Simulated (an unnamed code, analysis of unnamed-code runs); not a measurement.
# Charge state −1 of Na_i (8-fold void) in NaF (Fm-3m)

How does the lattice of NaF (Fm-3m) respond to Na_i (8-fold void) at charge −1, and which states lie at the filling edge? The model is a cell of 54 host atoms with 1 Na put in.

Main program and level: unnamed code; plane-wave PAW DFT, PBEsol; relaxation and single points of a defect supercell at fixed charge in a uniform background.

**1. Starting point**

The cell holds 55 atoms: 28 Na and 27 F. Its edges and angles: a = 9.817 Å, b = 9.817 Å, c = 9.817 Å, α = 60.0°, β = 60.0°, γ = 60.0°. It derives from NaF (space group Fm-3m). Nearest the centre at fractional (0.250, 0.250, 0.917): Na55 at 0.00 Å, F2 at 2.00 Å, Na25 at 2.00 Å, F24 at 2.00 Å, F12 at 2.00 Å, Na7 at 2.00 Å, Na19 at 2.00 Å, Na29 at 2.00 Å. The cell carries charge −1.

The host's dielectric constants go in as inputs: 1.89 for the electrons alone, 5.29 with the ions, from a response run on this crystal (DFPT, PBEsol) at that run's own cell.

The cell's shortest repeat is 9.8 Å.

**2. Relaxing the atoms, PBEsol**

Random displacements of about 0.05 Å break the site symmetry at the start, so that the relaxation can reach a distorted minimum if there is one. Forces are taken at the zone centre alone. The cell holds 1 electron more than the neutral one, with a uniform background that keeps it neutral on the whole.

File qm1.relax_smeared/input.yaml:

```yaml
crystal:
  lattice:
    - [0.0, 6.94172331, 6.94172331]
    - [6.94172331, 0.0, 6.94172331]
    - [6.94172331, 6.94172331, 0.0]
  atoms:
    - { symbol: Na, position: [0.0, 0.0, 0.0] }
    - { symbol: F, position: [0.16666667, 0.16666667, 0.16666667] }
    - { symbol: Na, position: [0.0, 0.0, 0.33333333] }
    - { symbol: F, position: [0.16666667, 0.16666667, 0.5] }
    - { symbol: Na, position: [0.0, 0.0, 0.66666667] }
    - { symbol: F, position: [0.16666667, 0.16666667, 0.83333333] }
    - { symbol: Na, position: [0.0, 0.33333333, 0.0] }
    - { symbol: F, position: [0.16666667, 0.5, 0.16666667] }
    - { symbol: Na, position: [0.0, 0.33333333, 0.33333333] }
    - { symbol: F, position: [0.16666667, 0.5, 0.5] }
    - { symbol: Na, position: [0.0, 0.33333333, 0.66666667] }
    - { symbol: F, position: [0.16666667, 0.5, 0.83333333] }
    - { symbol: Na, position: [0.0, 0.66666667, 0.0] }
    - { symbol: F, position: [0.16666667, 0.83333333, 0.16666667] }
    - { symbol: Na, position: [0.0, 0.66666667, 0.33333333] }
    - { symbol: F, position: [0.16666667, 0.83333333, 0.5] }
    - { symbol: Na, position: [0.0, 0.66666667, 0.66666667] }
    - { symbol: F, position: [0.16666667, 0.83333333, 0.83333333] }
    - { symbol: Na, position: [0.33333333, 0.0, 0.0] }
    - { symbol: F, position: [0.5, 0.16666667, 0.16666667] }
    - { symbol: Na, position: [0.33333333, 0.0, 0.33333333] }
    - { symbol: F, position: [0.5, 0.16666667, 0.5] }
    - { symbol: Na, position: [0.33333333, 0.0, 0.66666667] }
    - { symbol: F, position: [0.5, 0.16666667, 0.83333333] }
    - { symbol: Na, position: [0.33333333, 0.33333333, 0.0] }
    - { symbol: F, position: [0.5, 0.5, 0.16666667] }
    - { symbol: Na, position: [0.33333333, 0.33333333, 0.33333333] }
    - { symbol: F, position: [0.5, 0.5, 0.5] }
    - { symbol: Na, position: [0.33333333, 0.33333333, 0.66666667] }
    - { symbol: F, position: [0.5, 0.5, 0.83333333] }
    - { symbol: Na, position: [0.33333333, 0.66666667, 0.0] }
    - { symbol: F, position: [0.5, 0.83333333, 0.16666667] }
    - { symbol: Na, position: [0.33333333, 0.66666667, 0.33333333] }
    - { symbol: F, position: [0.5, 0.83333333, 0.5] }
    - { symbol: Na, position: [0.33333333, 0.66666667, 0.66666667] }
    - { symbol: F, position: [0.5, 0.83333333, 0.83333333] }
    - { symbol: Na, position: [0.66666667, 0.0, 0.0] }
    - { symbol: F, position: [0.83333333, 0.16666667, 0.16666667] }
    - { symbol: Na, position: [0.66666667, 0.0, 0.33333333] }
    - { symbol: F, position: [0.83333333, 0.16666667, 0.5] }
    - { symbol: Na, position: [0.66666667, 0.0, 0.66666667] }
    - { symbol: F, position: [0.83333333, 0.16666667, 0.83333333] }
    - { symbol: Na, position: [0.66666667, 0.33333333, 0.0] }
    - { symbol: F, position: [0.83333333, 0.5, 0.16666667] }
    - { symbol: Na, position: [0.66666667, 0.33333333, 0.33333333] }
    - { symbol: F, position: [0.83333333, 0.5, 0.5] }
    - { symbol: Na, position: [0.66666667, 0.33333333, 0.66666667] }
    - { symbol: F, position: [0.83333333, 0.5, 0.83333333] }
    - { symbol: Na, position: [0.66666667, 0.66666667, 0.0] }
    - { symbol: F, position: [0.83333333, 0.83333333, 0.16666667] }
    - { symbol: Na, position: [0.66666667, 0.66666667, 0.33333333] }
    - { symbol: F, position: [0.83333333, 0.83333333, 0.5] }
    - { symbol: Na, position: [0.66666667, 0.66666667, 0.66666667] }
    - { symbol: F, position: [0.83333333, 0.83333333, 0.83333333] }
    - { symbol: Na, position: [0.25, 0.25, 0.916667] }
  host:
    repeats: [3, 3, 3]
    atoms:
      - { symbol: Na, position: [0.0, 0.0, 0.0] }
      - { symbol: F, position: [0.5, 0.5, 0.5] }
total_charge: -1
basis:
  ecutwfc: 420
  xc_grid: 2
hamiltonian:
  xc: pbesol
  pseudopotentials: { kind: paw, paw: { folder: soft_1 }, xc_functional: pbe }
kpoints:
  mp_grid: { grid: [1, 1, 1] }
scf:
  occupations: { method: fermi_dirac, width: 0.01 }
  max_iter: 100
output:
  forces: true
  charged_corrections:
    epsilon: 1.89
    static_epsilon: 5.29
    defect_position: [0.25, 0.25, 0.916667]
relax:
  f_tol: 0.01
  max_steps: 80
  random_displacement: { amplitude: 0.05, seed: 7741 }
checkpoint:
  write: "../qm1.relax_smeared.run"
  compress: false
  write_wavefunctions: true
  write_every: 100000
```

On the command line:

```sh
$ dft run input.yaml --threads 4 --pin off --max-ram 11304MiB --backend cpu --events-out ev --progress --plain --runs-dir out
```

Numbers of over 12 decimals in the logs are rounded to 6 here.

What it wrote:

```text
[... repeated set-up lines and file paths are left out, and long positions are rounded to six places ...]
Engine: dft, aarch64-unknown-linux-gnu
Pseudopotentials: kind: paw
Pseudopotential: Na, paw, valence charge 9, recommended cutoff 420 eV (normal), soft_1/Na.paw
Pseudopotential: F, paw, valence charge 7, recommended cutoff 420 eV (normal), soft_1/F.paw
Functional definition: PBEsol
  exchange = pbesol_x
  correlation = pbesol_c
Crystal: 55 atoms, lattice volume = 669.009 Å³
Basis set: ecut = 420 eV, 13107 PW (Γ), exchange–correlation on 144×144×144 points (8 copies of the dense FFT grid, shifted against one another)
Bands: 276, of which v1, the nominal top of the filled ones, is band 221 counted from 1 (220 counted from 0)
Symmetry: 1 space group operations
k-points: 1
Non-local potential: Na, projectors of the file, l = 0: 3, l = 1: 2, l = 2: 1
Non-local potential: F, projectors of the file, l = 0: 2, l = 1: 2, l = 2: 1
PAW form: soft (Blöchl's): semilocal exchange-correlation on the pseudo side does not see the compensation charge
PAW frozen core: Na, regenerated for the run's functional, and the local potential with it (the file was generated under x = pbe(κ = 0.804, μ = 0.219515), c = pbe(β = 0.066725))
PAW frozen core: F, regenerated for the run's functional, and the local potential with it (the file was generated under x = pbe(κ = 0.804, μ = 0.219515), c = pbe(β = 0.066725))
PAW one-centre angular grid: Na, 110 points (default); XC on 64 Gauss nodes
PAW one-centre angular grid: F, 110 points (default); XC on 64 Gauss nodes
Initial density: superposition of atomic densities (chi_scale 0.1, normalization cell, long waves kept (reshape's long-wave potential 0.36 eV rms))
Initial wavefunctions: pseudopotential atomic-orbital guess
Functional: x = pbesol(κ = 0.804, μ = 0.123457), c = pbesol(β = 0.046)
SCF iter   1: F=—  HF=-63073.815835 eV  |F-HF|=—  |Δ(HF+E_count)|=         —  Δρ=2.22e-1  dr2=2.43e2  ethr=3.10e-3  ⟨swp⟩=5.0  Hψ=960  notcnv=0  defer=39
preconditioner: auto → Resta (q_TF=auto, 2.546 Å⁻¹)  ε∞=4.3  [insulator: Δε(μ)=2.664 eV  Ē_g=10.132 eV  σ=0.010 eV  W_gap=1.00  n_scr=168 (ndim 8)  ℏωp=18.4 eV  f_vac=0.000  D(μ)=0.00/eV (n_scr^D=0)  ε∞_Penn≈4.3]
SCF iter   2: F=—  HF=-63006.508884 eV  |F-HF|=—  |Δ(HF+E_count)|=    6.73e1  Δρ=6.67e-2  dr2=3.40e1  ethr=3.10e-3  ⟨swp⟩=3.0  Hψ=555  notcnv=0  defer=47
SCF iter   3: F=—  HF=-62995.362941 eV  |F-HF|=—  |Δ(HF+E_count)|=    1.11e1  Δρ=1.91e-2  dr2=3.37e0  ethr=3.10e-3  ⟨swp⟩=3.0  Hψ=519  notcnv=0  defer=47
SCF iter   4: F=—  HF=-62993.966591 eV  |F-HF|=—  |Δ(HF+E_count)|=    1.40e0  Δρ=3.63e-3  dr2=7.94e-2  ethr=7.62e-4  ⟨swp⟩=2.0  Hψ=400  notcnv=0  defer=47
SCF iter   5: F=—  HF=-62993.983499 eV  |F-HF|=—  |Δ(HF+E_count)|=   1.69e-2  Δρ=1.59e-3  dr2=1.16e-2  ethr=1.80e-5  ⟨swp⟩=3.0  Hψ=464  notcnv=0  defer=47
SCF iter   6: F=—  HF=-62993.984634 eV  |F-HF|=—  |Δ(HF+E_count)|=   1.14e-3  Δρ=2.57e-4  dr2=1.03e-3  ethr=2.61e-6  ⟨swp⟩=3.0  Hψ=431  notcnv=0  defer=47
SCF iter   7: F=—  HF=-62993.985243 eV  |F-HF|=—  |Δ(HF+E_count)|=   6.08e-4  Δρ=8.62e-5  dr2=7.39e-5  ethr=2.34e-7  ⟨swp⟩=3.0  Hψ=433  notcnv=0  defer=47
SCF iter   8: F=—  HF=-62993.985234 eV  |F-HF|=—  |Δ(HF+E_count)|=   9.22e-6  Δρ=3.55e-5  dr2=5.25e-6  ethr=1.67e-8  ⟨swp⟩=2.0  Hψ=466  notcnv=0  defer=47
SCF iter   9: F=-62993.985233 eV  HF=-62993.985233 eV  |F-HF|=7.69e-8  |Δ(HF+E_count)|=   4.65e-7  Δρ=9.36e-6  dr2=6.72e-7  ethr=5.66e-10  ⟨swp⟩=4.0  Hψ=942  notcnv=0
SCF 1 converged in 9 iterations: F = -62993.985233 eV  dr2 = 6.72e-7
  greatest PAW one-centre occupation: 1.001 electrons in one spin orbital (limit 2), on the Na atom at site 54 (counted from 0), in its partial waves of l = 1
relax step   1: F+E_penalty+E_count = -62993.98523327 eV  Δ(F+E_penalty+E_count) = +0.000e0 eV  max|allowed force component| = 2.224e0 eV/Å  Δτ_max = 0.0000 Å  (9 SCF iters, dr2 threshold 2.50e-6 eV, accepted)
[... the SCF cycles and remarks between the steps are left out from here to the last step ...]
relax step   2: F+E_penalty+E_count = -62995.09225356 eV  Δ(F+E_penalty+E_count) = -1.107e0 eV  max|allowed force component| = 1.536e0 eV/Å  Δτ_max = 0.1034 Å  (5 SCF iters, dr2 threshold 1.00e-4 eV, accepted)
relax step   3: F+E_penalty+E_count = -62996.24776292 eV  Δ(F+E_penalty+E_count) = -1.156e0 eV  max|allowed force component| = 4.954e-1 eV/Å  Δτ_max = 0.2000 Å  (6 SCF iters, dr2 threshold 1.00e-4 eV, accepted)
relax step   4: F+E_penalty+E_count = -62996.43730697 eV  Δ(F+E_penalty+E_count) = -1.895e-1 eV  max|allowed force component| = 6.958e-3 eV/Å  Δτ_max = 0.1473 Å  (6 SCF iters, dr2 threshold 2.55e-5 eV, accepted)
iter 1 solved again at ethr=8.71e-10 eV; its pass at ethr=3.10e-3 eV (dr2=3.85e-6 eV) is discarded
SCF iter   1: F=—  HF=-62996.437129 eV  |F-HF|=—  |Δ(HF+E_count)|=         —  Δρ=2.38e-5  dr2=3.87e-6  ethr=8.71e-10  ⟨swp⟩=1.0  Hψ=753  notcnv=0  defer=47
SCF iter   2: F=—  HF=-62996.437307 eV  |F-HF|=—  |Δ(HF+E_count)|=   1.78e-4  Δρ=1.26e-5  dr2=1.35e-6  ethr=8.71e-10  ⟨swp⟩=2.0  Hψ=450  notcnv=0  defer=47
SCF iter   3: F=—  HF=-62996.437308 eV  |F-HF|=—  |Δ(HF+E_count)|=   4.21e-7  Δρ=8.97e-6  dr2=4.59e-7  ethr=3.06e-10  ⟨swp⟩=2.0  Hψ=416  notcnv=0  defer=47
SCF iter   4: F=-62996.437308 eV  HF=-62996.437308 eV  |F-HF|=3.81e-9  |Δ(HF+E_count)|=   4.24e-8  Δρ=1.83e-6  dr2=1.34e-8  ethr=2.26e-11  ⟨swp⟩=2.0  Hψ=923  notcnv=0
SCF 5 converged in 4 iterations: F = -62996.437308 eV  dr2 = 1.34e-8
relax step   5: F+E_penalty+E_count = -62996.43730771 eV  Δ(F+E_penalty+E_count) = -7.414e-7 eV  max|allowed force component| = 7.317e-3 eV/Å  Δτ_max = 0.0000 Å  (4 SCF iters, accepted)
NSCF: frozen V_eff on 1 k-points
the band table was solved once a step of the walk had ended and its energy, with any forces and stress, was formed, with the checks that follow a solve (995 applications of the Hamiltonian). They found nothing against the state; [...]
SCF converged after 4 iterations
Free energy (F): -62996.437308 eV
Harris-Foulkes:  -62996.437308 eV  (|F-HF|=3.81e-9)
Internal energy: -62996.437308 eV  (E = F + TS)
E sigma→0 (E₀):  -62996.437308 eV
Fermi energy:    8.345553 eV
--- Per-component energies (eV) ---
  E_band       = -6446.323731
  E_kinetic    = 8566.917750
  E_local      = -50975.752974  (includes V_loc(G=0)·N_el)
  E_nonlocal   = 10174.499805
  E_hartree    = 17248.418311
  E_xc         = -3110.983059
  E_vxc        = -4019.144080  (∫ρ·V_xc dr)
  E_paw        = -13283.790674  (= ΣΔE_a)
  E_vpaw       = -4689.705023  (= ΣTr[D̂ρ^β])
  E_aug_tail   = 0.020336  (compensation charges beyond the density's cutoff)
  E_ewald      = -31618.444181
  E_core_change = 2.677379  (= ΣΔE_core)
  E_smearing   = -0.000000  (= −TS)
  E_closure    = -0.000000  (closes the sum)
  E_deformation_potential = -13.224791  (in the stress; not in F)
  Σ components = -62996.437308   (vs F -62996.437308, Δ=0.00e0)
--- Forces (eV/Å), atoms counted from 1 ---
  atom   1  Na    -0.00000652     0.00004175     0.00084885
  atom   2  F      0.00188172     0.00559324    -0.00079723
  [... 3 atoms left out ...]
  atom   6  F     -0.00044267    -0.00403496    -0.00265778
  atom   7  Na    -0.00524239     0.00156646     0.00544299
  [... 1 atom left out ...]
  atom   9  Na     0.00032681    -0.00053634    -0.00102019
  [... 2 atoms left out ...]
  atom  12  F      0.00510407    -0.00151361     0.00090891
  [... 6 atoms left out ...]
  atom  19  Na     0.00662439    -0.00480760     0.00526298
  [... 4 atoms left out ...]
  atom  24  F     -0.00050469     0.00520045     0.00394443
  atom  25  Na    -0.00731720    -0.00685692    -0.00692127
  [... 3 atoms left out ...]
  atom  29  Na     0.00157920     0.00254668    -0.00297442
  [... 25 atoms left out ...]
  atom  55  Na    -0.00124710     0.00525291    -0.00080271
  max |Σ_I F_I| component: 1.14e-5 eV/Å
--- Charged-cell corrections in eV (Makov–Payne, q = -1.000 e, ε = 5.290) ---
  F (periodic)     = -62996.437308  (uncorrected; the corrections below are reported, never added to it)
  E_corr1          = +0.449464  (monopole, q²α_M/2εL)
  F Makov-Payne    = -62995.987844  (F + E_corr1; no measured alignment; for a localised charge, not one spread in a band: unchecked)
  no potential alignment in this run, which stands beside a crystal: run the host's input off dft write-host-input, and read the two finished runs by dft place-levels (neither reads a slab, a wire or a sheet, whose cell leaves a vacuum)
--- Band table (eV) ---
  k-point 0: bands = ["-46.8401", "-46.3256", "-46.3238", "-46.3205", [... 268 left out ...] "15.3402", "15.3412", "15.3437", "15.6903"]
--- Relaxed structure (5 steps of the walk, 5 accepted, 0 SCFs on fresh bases) ---
  F+E_penalty+E_count = -62996.43730771 eV   max|allowed force component| = 7.317e-3 eV/Å
  atoms:
    - { symbol: Na, position: [-0.001890, -0.001706, -4.782576093829809e-6] }
    - { symbol: F, position: [0.163687, 0.164852, 0.173722] }
    [... 3 atoms left out ...]
    - { symbol: F, position: [0.164704, 0.164088, 0.829729] }
    - { symbol: Na, position: [-0.050466, 0.350505, 0.016497] }
    [... 1 atom left out ...]
    - { symbol: Na, position: [-0.001910, 0.334947, 0.335812] }
    [... 2 atoms left out ...]
    - { symbol: F, position: [0.164554, 0.508902, 0.829321] }
    [... 6 atoms left out ...]
    - { symbol: Na, position: [0.350479, -0.049886, 0.015438] }
    [... 4 atoms left out ...]
    - { symbol: F, position: [0.508147, 0.164623, 0.829354] }
    - { symbol: Na, position: [0.350569, 0.351033, 0.015809] }
    [... 3 atoms left out ...]
    - { symbol: Na, position: [0.350654, 0.350688, 0.615228] }
    [... 25 atoms left out ...]
    - { symbol: Na, position: [0.250014, 0.250924, 0.915681] }
```

Elapsed: 19 s, on 4 threads of Arm Neoverse V1, shared host; peak memory 0.93 GiB; 72 s of CPU time.

The steps of the relaxation:

```
step  energy less that of the first step (eV)  largest force component (eV/Å)
   1                                   0.0000                          2.2241
   2                                  -1.1070                          1.5361
   3                                  -2.2625                          0.4954
   4                                  -2.4521                          0.0070
   5                                  -2.4521                          0.0073
```

The atoms that moved most (Å, from the sites as typed, ahead of the random displacement, the mean shift of all atoms taken out):

```
atom      dx      dy      dz  length
Na25   0.236   0.234   0.236   0.408
 Na7   0.237  -0.231  -0.237   0.407
Na19  -0.236   0.231  -0.234   0.405
Na29  -0.233  -0.232   0.234   0.404
 F12   0.037  -0.038   0.041   0.067
  F2   0.040   0.033  -0.040   0.065
  F6  -0.040  -0.034  -0.038   0.064
 F24  -0.039   0.034   0.036   0.063
```

The largest force component ends at 0.0073 eV/Å, within the tolerance of 0.01 eV/Å. The energy fell by 2.45 eV, counted from the randomly displaced start.

Neighbours of Na55 at the end:

```
atom  distance (Å)
 F12         2.068
  F2         2.068
  F6         2.069
 F24         2.069
Na29         2.408
 Na7         2.409
Na25         2.411
Na19         2.411
```

(Continued in part 2 of 2.)

[Logs are printed without paths, hosts, clocks, repeated set-up lines and the standing remarks that a program may print on its own settings, such as how far it seeks lower states.]

[Hosts, paths, dates, database ids (printed as entryN), source tags and the programs' standing remarks are cut or masked in the printed files.]

[A defect's name tells the site on which it was built; relaxed atoms can leave that site.]

[For some hosts the program warned that the k-mesh of the response run may be too coarse for force constants and the static dielectric constant; such warnings are not shown here.]
